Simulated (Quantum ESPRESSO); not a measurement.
# CaC2: band edges, effective masses and transport, part 4 of 6

How do electrons and holes move in CaC2? Find the band edges, their curvature and the transport coefficients against doping.

Quantum ESPRESSO 7.5; DFT PBEsol, scalar-relativistic, plane waves, PseudoDojo stringent norm-conserving pseudopotentials.

So far, gap on the ground-state mesh (eV): step 2 (a first look on a coarse mesh) 2.34; step 3 (relaxation) 2.14. The relaxed cell has a, b, c = 3.731, 4.846, 5.261 Å (conventional setting).

## Step 5: Band mesh and path

Transport needs the bands over the whole zone. They are solved at fixed density on 12×12×12 points, with empty bands.

Input file nscf.in:

```
&CONTROL
  verbosity = 'high'
  calculation = 'nscf'
  prefix      = 'x'
  outdir      = './tmp'
  pseudo_dir  = './pseudo'
/
&SYSTEM
  nbnd = 18
  ibrav       = 0
  nat         = 3
  ntyp        = 2
  ecutwfc     = 82.0
  occupations = 'fixed'
/
&ELECTRONS
  diago_full_acc = .true.
  diago_thr_init = 1.0d-9
  conv_thr         = 1.0d-12
  mixing_beta      = 0.7
  electron_maxstep = 100
/
ATOMIC_SPECIES
 Ca     40.0780  Ca.upf
 C      12.0110  C.upf
CELL_PARAMETERS angstrom
    -1.865517651    2.422785114    2.630573866
     1.865517651   -2.422785114    2.630573866
     1.865517651    2.422785114   -2.630573866
ATOMIC_POSITIONS crystal
 Ca     0.000000000   0.000000000   0.000000000
 C      0.370160565   0.500000000   0.870160565
 C      0.629839435   0.500000000   0.129839435
K_POINTS automatic
 12 12 12 0 0 0
```

Launch:

```console
> OMP_NUM_THREADS=1 mpirun -n 4 pw.x -nk 4 -in nscf.in > nscf.out
```

What it wrote:

```text
[banner, memory and clock lines left out]
Program PWSCF v.7.5

     Atomic positions and unit cell read from directory:
     ./tmp/x.save/

     Message from routine setup:
     using ibrav=0 with symmetry is DISCOURAGED, use correct ibrav instead

     G-vector sticks info

     bravais-lattice index     =            0
     lattice parameter (alat)  =       7.6224  a.u.
     unit-cell volume          =     320.9382 (a.u.)^3
     number of atoms/cell      =            3
     number of atomic types    =            2
     number of electrons       =        18.00
     number of Kohn-Sham states=           18
     kinetic-energy cutoff     =      82.0000  Ry
     charge density cutoff     =     328.0000  Ry
     Exchange-correlation= PBESOL
                           (   1   4  10   8   0   0   0)

     celldm(1)=   7.622407  celldm(2)=   0.000000  celldm(3)=   0.000000
     celldm(4)=   0.000000  celldm(5)=   0.000000  celldm(6)=   0.000000

     crystal axes: (cart. coord. in units of alat)
               a(1) = (  -0.462494   0.600650   0.652165 )
               a(2) = (   0.462494  -0.600650   0.652165 )
               a(3) = (   0.462494   0.600650  -0.652165 )

     reciprocal axes: (cart. coord. in units 2 pi/alat)
               b(1) = (  0.000000  0.832431  0.766678 )
               b(2) = (  1.081095  0.000000  0.766678 )
               b(3) = (  1.081095  0.832431  0.000000 )

     PseudoPot. # 1 for Ca read from file:
     ./pseudo/Ca.upf
     Pseudo is Norm-conserving + core correction, Zval = 10.0
     Using radial grid of 1746 points,  6 beta functions with:
                l(1) =   0
                l(2) =   0
                l(3) =   1
                l(4) =   1
                l(5) =   2
                l(6) =   2

     PseudoPot. # 2 for C  read from file:
     ./pseudo/C.upf
     Pseudo is Norm-conserving + core correction, Zval =  4.0
     Using radial grid of 1248 points,  4 beta functions with:
                l(1) =   0
                l(2) =   0
                l(3) =   1
                l(4) =   1

     atomic species   valence    mass     pseudopotential
     Ca               10.00    40.07800     Ca( 1.00)
     C                 4.00    12.01100     C ( 1.00)

      8 Sym. Ops., with inversion, found

   Cartesian axes

     site n.     atom                  positions (alat units)
         1        Ca     tau(   1) = (   0.0000000   0.0000000   0.0000000  )
         2        C      tau(   2) = (   0.4624940   0.4446740  -0.0000000  )
         3        C      tau(   3) = (   0.0000000   0.1559762   0.6521646  )

   Crystallographic axes

     site n.     atom                  positions (cryst. coord.)
         1        Ca     tau(   1) = (  0.0000000  0.0000000  0.0000000  )
         2        C      tau(   2) = (  0.3701606  0.5000000  0.8701606  )
         3        C      tau(   3) = (  0.6298394  0.5000000  0.1298394  )

     number of k points=   280
                       cart. coord. in units 2pi/alat
        k(    1) = (   0.0000000   0.0000000   0.0000000), wk =   0.0011574
        k(    2) = (   0.0900913   0.0693693   0.0000000), wk =   0.0046296
        k(    3) = (   0.1801825   0.1387385   0.0000000), wk =   0.0046296
        k(    4) = (   0.2702738   0.2081078   0.0000000), wk =   0.0046296
        k(    5) = (   0.3603651   0.2774771   0.0000000), wk =   0.0046296
        k(    6) = (   0.4504563   0.3468464   0.0000000), wk =   0.0046296
        [...]

                       cryst. coord.
        k(    1) = (   0.0000000   0.0000000   0.0000000), wk =   0.0011574
        k(    2) = (  -0.0000000   0.0000000   0.0833333), wk =   0.0046296
        k(    3) = (  -0.0000000   0.0000000   0.1666667), wk =   0.0046296
        k(    4) = (  -0.0000000   0.0000000   0.2500000), wk =   0.0046296
        k(    5) = (  -0.0000000   0.0000000   0.3333333), wk =   0.0046296
        k(    6) = (   0.0000000  -0.0000000   0.4166667), wk =   0.0046296
        [...]

     Dense  grid:    32171 G-vectors     FFT dimensions: (  45,  45,  45)

     Dynamical RAM for                 wfc:       1.11 MB

     Dynamical RAM for     wfc (w. buffer):       1.11 MB

     Dynamical RAM for           str. fact:       0.98 MB

     Dynamical RAM for           local pot:       0.00 MB

     Dynamical RAM for          nlocal pot:       2.09 MB

     Dynamical RAM for                qrad:       2.91 MB

     Dynamical RAM for          rho,v,vnew:       3.56 MB

     Dynamical RAM for           G-vectors:       2.09 MB

     Dynamical RAM for          h,s,v(r/c):       0.06 MB

     Dynamical RAM for          <psi|beta>:       0.01 MB

     Dynamical RAM for                 psi:       2.21 MB

     Dynamical RAM for                hpsi:       2.21 MB

     Dynamical RAM for      wfcinit/wfcrot:       2.22 MB

     The potential is recalculated from file :
     ./tmp/x.save/charge-density

     Starting wfcs are   13 randomized atomic wfcs +    5 random wfcs

     Band Structure Calculation
     Davidson diagonalization with overlap

     Computing kpt #:     1  of    70 on this pool

     Computing kpt #:     2  of    70 on this pool

     Computing kpt #:     3  of    70 on this pool

     Computing kpt #:     4  of    70 on this pool

     Computing kpt #:     5  of    70 on this pool

     Computing kpt #:     6  of    70 on this pool

     Computing kpt #:     7  of    70 on this pool

     Computing kpt #:     8  of    70 on this pool

     Computing kpt #:     9  of    70 on this pool

     Computing kpt #:    10  of    70 on this pool

     Computing kpt #:    11  of    70 on this pool

     Computing kpt #:    12  of    70 on this pool

     Computing kpt #:    13  of    70 on this pool

     Computing kpt #:    14  of    70 on this pool

     Computing kpt #:    15  of    70 on this pool

     Computing kpt #:    16  of    70 on this pool

[...]
Computing kpt #:    63  of    70 on this pool

     Computing kpt #:    64  of    70 on this pool

     Computing kpt #:    65  of    70 on this pool

     Computing kpt #:    66  of    70 on this pool

     Computing kpt #:    67  of    70 on this pool

     Computing kpt #:    68  of    70 on this pool

     Computing kpt #:    69  of    70 on this pool

     Computing kpt #:    70  of    70 on this pool

     ethr =  1.00E-09,  avg # of iterations = 37.2

     End of band structure calculation

          k = 0.0000 0.0000 0.0000 (  3969 PWs)   bands (ev):

   -33.7097 -14.8129 -14.8066 -14.6855  -7.8314   2.2546   2.2945   4.0307
     4.2806   6.7279   8.0882  10.2353  10.5232  11.2096  13.7694  14.8738
    15.6863  15.6970

          k = 0.0901 0.0694 0.0000 (  3994 PWs)   bands (ev):

   -33.7084 -14.8158 -14.8092 -14.6978  -7.7996   1.7848   2.7236   3.9561
     4.1930   6.8491   8.2961  10.3744  10.4414  11.2634  13.7339  14.7734
    15.3227  16.0390

          k = 0.1802 0.1387 0.0000 (  4010 PWs)   bands (ev):

   -33.7051 -14.8247 -14.8164 -14.7293  -7.7186   1.3625   3.0450   3.7896
     4.0109   7.0865   8.7508  10.3654  10.7309  11.4385  13.6763  14.5161
    14.5660  16.8045

          k = 0.2703 0.2081 0.0000 (  4004 PWs)   bands (ev):

   -33.7006 -14.8412 -14.8262 -14.7653  -7.6230   1.0959   3.1880   3.6200
     3.8718   7.2088   9.0605  10.5734  11.1515  11.7482  13.3969  14.2052
    14.3238  17.5680

     [... levels at further points cut ...]
          k =-1.0811-0.8324-0.7667 (  4086 PWs)   bands (ev):

   -33.6940 -14.9147 -14.9089 -14.7271  -7.4787   1.0997   2.3180   3.4460
     3.6737   8.9153   9.4368  11.2813  12.0103  12.5176  13.0062  14.9143
    14.9387  15.3439

     highest occupied, lowest unoccupied level (ev):     4.5858    6.7279

     XML data file, pseudopotentials, collected wavefunctions
```

It took 79 s on 4 MPI ranks of Arm Neoverse V1, shared host; peak memory 0.08 GiB.

This step gave:

* gap on the band mesh: 2.142 eV

## Step 6: Bands along a path

Eigenvalues along a path through the zone show the dispersion between the points of the mesh.

A path through the symmetry points, for the eye.

bands.in, as its differences from nscf.in of step 5:

```diff
@@ -2,3 +2,3 @@
   verbosity = 'high'
-  calculation = 'nscf'
+  calculation = 'bands'
   prefix      = 'x'
@@ -33,3 +33,12 @@
  C      0.629839435   0.500000000   0.129839435
-K_POINTS automatic
- 12 12 12 0 0 0
+K_POINTS crystal
+ 92
+   0.000000000  0.000000000  0.000000000 1
+   0.062500000  0.062500000 -0.062500000 1
+   0.125000000  0.125000000 -0.125000000 1
+   0.187500000  0.187500000 -0.187500000 1
+   0.250000000  0.250000000 -0.250000000 1
+   0.312500000  0.312500000 -0.312500000 1
+   0.375000000  0.375000000 -0.375000000 1
+   0.437500000  0.437500000 -0.437500000 1
+      [... 84 more points cut here ...]
```

Launch:

```console
> OMP_NUM_THREADS=1 mpirun -n 4 pw.x -nk 4 -in bands.in > bands.out
```

What it wrote:

```text
[banner, memory and clock lines left out]
Program PWSCF v.7.5

     Atomic positions and unit cell read from directory:
     ./tmp/x.save/

     Message from routine setup:
     using ibrav=0 with symmetry is DISCOURAGED, use correct ibrav instead

     G-vector sticks info

     bravais-lattice index     =            0
     lattice parameter (alat)  =       7.6224  a.u.
     unit-cell volume          =     320.9382 (a.u.)^3
     number of atoms/cell      =            3
     number of atomic types    =            2
     number of electrons       =        18.00
     number of Kohn-Sham states=           18
     kinetic-energy cutoff     =      82.0000  Ry
     charge density cutoff     =     328.0000  Ry
     Exchange-correlation= PBESOL
                           (   1   4  10   8   0   0   0)

     celldm(1)=   7.622407  celldm(2)=   0.000000  celldm(3)=   0.000000
     celldm(4)=   0.000000  celldm(5)=   0.000000  celldm(6)=   0.000000

     crystal axes: (cart. coord. in units of alat)
               a(1) = (  -0.462494   0.600650   0.652165 )
               a(2) = (   0.462494  -0.600650   0.652165 )
               a(3) = (   0.462494   0.600650  -0.652165 )

     reciprocal axes: (cart. coord. in units 2 pi/alat)
               b(1) = (  0.000000  0.832431  0.766678 )
               b(2) = (  1.081095  0.000000  0.766678 )
               b(3) = (  1.081095  0.832431  0.000000 )

     PseudoPot. # 1 for Ca read from file:
     ./pseudo/Ca.upf
     Pseudo is Norm-conserving + core correction, Zval = 10.0
     Using radial grid of 1746 points,  6 beta functions with:
                l(1) =   0
                l(2) =   0
                l(3) =   1
                l(4) =   1
                l(5) =   2
                l(6) =   2

     PseudoPot. # 2 for C  read from file:
     ./pseudo/C.upf
     Pseudo is Norm-conserving + core correction, Zval =  4.0
     Using radial grid of 1248 points,  4 beta functions with:
                l(1) =   0
                l(2) =   0
                l(3) =   1
                l(4) =   1

     atomic species   valence    mass     pseudopotential
     Ca               10.00    40.07800     Ca( 1.00)
     C                 4.00    12.01100     C ( 1.00)

      8 Sym. Ops., with inversion, found

   Cartesian axes

     site n.     atom                  positions (alat units)
         1        Ca     tau(   1) = (   0.0000000   0.0000000   0.0000000  )
         2        C      tau(   2) = (   0.4624940   0.4446740  -0.0000000  )
         3        C      tau(   3) = (   0.0000000   0.1559762   0.6521646  )

   Crystallographic axes

     site n.     atom                  positions (cryst. coord.)
         1        Ca     tau(   1) = (  0.0000000  0.0000000  0.0000000  )
         2        C      tau(   2) = (  0.3701606  0.5000000  0.8701606  )
         3        C      tau(   3) = (  0.6298394  0.5000000  0.1298394  )

     number of k points=    92
                       cart. coord. in units 2pi/alat
        k(    1) = (   0.0000000   0.0000000   0.0000000), wk =   0.0217391
        k(    2) = (   0.0000000   0.0000000   0.0958347), wk =   0.0217391
        k(    3) = (   0.0000000   0.0000000   0.1916694), wk =   0.0217391
        k(    4) = (  -0.0000000   0.0000000   0.2875041), wk =   0.0217391
        k(    5) = (   0.0000000   0.0000000   0.3833388), wk =   0.0217391
        k(    6) = (   0.0000000  -0.0000000   0.4791735), wk =   0.0217391
        [...]

                       cryst. coord.
        k(    1) = (   0.0000000   0.0000000   0.0000000), wk =   0.0217391
        k(    2) = (   0.0625000   0.0625000  -0.0625000), wk =   0.0217391
        k(    3) = (   0.1250000   0.1250000  -0.1250000), wk =   0.0217391
        k(    4) = (   0.1875000   0.1875000  -0.1875000), wk =   0.0217391
        k(    5) = (   0.2500000   0.2500000  -0.2500000), wk =   0.0217391
        k(    6) = (   0.3125000   0.3125000  -0.3125000), wk =   0.0217391
        [...]

     Dense  grid:    32171 G-vectors     FFT dimensions: (  45,  45,  45)

     Dynamical RAM for                 wfc:       1.11 MB

     Dynamical RAM for     wfc (w. buffer):       1.11 MB

     Dynamical RAM for           str. fact:       0.98 MB

     Dynamical RAM for           local pot:       0.00 MB

     Dynamical RAM for          nlocal pot:       2.09 MB

     Dynamical RAM for                qrad:       2.91 MB

     Dynamical RAM for          rho,v,vnew:       3.56 MB

     Dynamical RAM for           G-vectors:       2.09 MB

     Dynamical RAM for          h,s,v(r/c):       0.06 MB

     Dynamical RAM for          <psi|beta>:       0.01 MB

     Dynamical RAM for                 psi:       2.21 MB

     Dynamical RAM for                hpsi:       2.21 MB

     Dynamical RAM for      wfcinit/wfcrot:       2.22 MB

     The potential is recalculated from file :
     ./tmp/x.save/charge-density

     Starting wfcs are   13 randomized atomic wfcs +    5 random wfcs

     Band Structure Calculation
     Davidson diagonalization with overlap

     Computing kpt #:     1  of    23 on this pool

     Computing kpt #:     2  of    23 on this pool

     Computing kpt #:     3  of    23 on this pool

     Computing kpt #:     4  of    23 on this pool

     Computing kpt #:     5  of    23 on this pool

     Computing kpt #:     6  of    23 on this pool

     Computing kpt #:     7  of    23 on this pool

     Computing kpt #:     8  of    23 on this pool

     Computing kpt #:     9  of    23 on this pool

     Computing kpt #:    10  of    23 on this pool

     Computing kpt #:    11  of    23 on this pool

     Computing kpt #:    12  of    23 on this pool

     Computing kpt #:    13  of    23 on this pool

     Computing kpt #:    14  of    23 on this pool

     Computing kpt #:    15  of    23 on this pool

     Computing kpt #:    16  of    23 on this pool

     Computing kpt #:    17  of    23 on this pool

     Computing kpt #:    18  of    23 on this pool

     Computing kpt #:    19  of    23 on this pool

     Computing kpt #:    20  of    23 on this pool

     Computing kpt #:    21  of    23 on this pool

     Computing kpt #:    22  of    23 on this pool

     Computing kpt #:    23  of    23 on this pool

     ethr =  1.00E-09,  avg # of iterations = 36.2

     End of band structure calculation

          k = 0.0000 0.0000 0.0000 (  3969 PWs)   bands (ev):

   -33.7097 -14.8129 -14.8066 -14.6855  -7.8314   2.2546   2.2945   4.0307
     4.2806   6.7279   8.0882  10.2353  10.5232  11.2096  13.7694  14.8738
    15.6863  15.6970

          k = 0.0000 0.0000 0.0958 (  3993 PWs)   bands (ev):

   -33.7090 -14.8165 -14.8153 -14.6871  -7.7957   2.2067   2.2226   3.9306
     4.2402   6.9428   8.1310  10.1760  10.6424  11.4207  13.7544  14.6610
    15.6720  15.8781

          k = 0.0000 0.0000 0.1917 (  4015 PWs)   bands (ev):

   -33.7073 -14.8378 -14.8268 -14.6914  -7.7024   1.9920   2.1190   3.7342
     4.1359   7.5327   8.2559   9.9460  10.9618  12.0363  13.7602  14.1270
    15.6319  16.2749

          k =-0.0000 0.0000 0.2875 (  4028 PWs)   bands (ev):

   -33.7047 -14.8659 -14.8423 -14.6980  -7.5875   1.7384   1.9645   3.5987
     4.0043   8.3909   8.4513   9.6233  11.3793  12.7963  13.4551  13.8667
    15.5731  16.6109

     [... levels at further points cut ...]
          k = 0.5405 0.4162 0.3833 (  4032 PWs)   bands (ev):

   -33.6915 -14.8734 -14.8589 -14.8440  -7.3301   1.1912   2.5371   2.6410
     3.9059   8.2632   8.9147  10.9353  12.4277  12.8870  13.6352  13.9982
    14.1370  17.0229

     XML data file, pseudopotentials, collected wavefunctions
```

Run time: 26 s. Hardware: 4 MPI ranks; peak memory 0.08 GiB; 1.7 min of CPU time.

The electronic bands at the labelled points (eV, zero at the Fermi or highest occupied level of the dense run; v1 is the highest filled band, c1 the lowest empty one):

```tsv
point	v4	v3	v2	v1	c1	c2	c3	c4
Γ	-2.33	-2.29	-0.56	-0.30	2.14	3.50	5.65	5.94
halfway	-3.08	-2.73	-1.03	-0.71	4.11	4.74	4.83	7.17
X	-3.49	-2.27	-1.14	-0.91	4.33	4.85	6.70	7.42
halfway	-3.50	-2.21	-1.22	-1.01	4.72	4.95	6.44	7.11
F2	-3.53	-2.03	-1.78	-0.76	5.20	5.63	5.78	6.46
jump to Σ0	-3.53	-2.03	-1.78	-0.76	5.20	5.63	5.78	6.46
halfway	-3.12	-2.56	-1.05	-0.42	3.23	4.94	5.16	6.89
Γ	-2.33	-2.29	-0.56	-0.30	2.14	3.50	5.65	5.94
halfway	-4.12	-1.55	-0.96	-0.05	3.83	5.46	6.07	6.54
Y0	-3.54	-2.25	-1.06	-0.92	4.35	4.92	6.57	7.40
jump to U0	-3.54	-2.25	-1.06	-0.92	4.35	4.92	6.57	7.40
halfway	-3.50	-2.26	-1.12	-0.92	4.34	4.87	6.66	7.42
X	-3.49	-2.27	-1.14	-0.91	4.33	4.85	6.70	7.42
jump to Γ	-2.33	-2.29	-0.56	-0.30	2.14	3.50	5.65	5.94
halfway	-2.95	-2.54	-1.00	-0.69	3.15	4.59	5.73	6.54
R	-3.45	-2.95	-1.36	-0.81	4.25	6.28	6.73	7.10
halfway	-3.42	-2.66	-1.49	-0.75	3.83	5.23	6.53	7.72
W	-3.40	-2.05	-1.95	-0.68	3.68	4.33	6.35	7.84
halfway	-4.00	-1.78	-1.60	-0.46	4.55	4.55	6.46	6.73
S	-4.45	-1.74	-1.06	-0.22	4.72	5.42	6.22	6.91
halfway	-3.76	-1.37	-0.81	-0.73	3.32	4.56	5.58	6.54
Γ	-2.33	-2.29	-0.56	-0.30	2.14	3.50	5.65	5.94
halfway	-3.49	-1.40	-0.97	-0.71	2.62	4.47	5.99	6.57
T	-3.51	-1.48	-1.19	-0.79	2.43	3.78	7.19	7.19
halfway	-3.46	-1.78	-1.60	-0.72	3.21	3.74	7.16	7.77
W	-3.40	-2.05	-1.95	-0.68	3.68	4.33	6.35	7.84
```

The electronic bands as a text plot (rows in eV, shown from -4.4 to 6.6 only; labels by their first letter):

```
    6.4 | +      + +   +  +  ++  +  ++ ++ ++++++ +  +    ++     +
    5.9 |+   +    ++    +++++++++  ++++  +      + +  ++++++
    5.5 |++       ++++ ++ ++  +++               +++++++
    5.0 |  ++  +++++  +      +   ++   +   +    +   +
    4.5 |   ++++++  +  +    +  ++++  +     ++++++++ +     +
    4.1 |  ++           +           +  +++   ++         ++ ++   +
    3.6 |+++         +   +++  +    +  +   +++      + +++     ++++
    3.2 | +           +      +       +              +
    2.7 |              +    +       +                +   +++  +
    2.2 |+              ++++       +                  +++   ++
    1.8 |
    1.3 |
    0.9 |
    0.4 |
   -0.1 |                     **                ***
   -0.5 |****      ***********  *  ***    ******   ********    **
   -1.0 | *********   **    ******* ******       ****    ******
   -1.5 |         * **     * **        ****    **  ***   ******
   -1.9 |         **           *           ********   ***      **
   -2.4 |**   **** ********     ******     *
   -2.8 |  ***         *   *        *******          ****
   -3.3 |   ****** ****     *     *   *******            **  ****
   -3.8 |         *          *  **           **     *      **
   -4.2 |                     **               *****
         Γ      XF|Σ      Γ     YX|Γ    R   W    S    Γ      T  W
```

On this path the gap is indirect, 2.16 eV, with the valence top between Γ and Y0 and the conduction bottom at Γ. The least direct gap is 2.45 eV.

[end of part 4 of 6]

[Launcher and loader lines and one remark on files are left out of these logs.]

[Logs are printed without paths, hosts, clocks, repeated set-up lines and the standing remarks that a program may print on its own settings, such as how far it seeks lower states.]

[Hosts, paths, dates, database ids (printed as entryN), source tags and the programs' standing remarks are cut or masked in the printed files.]
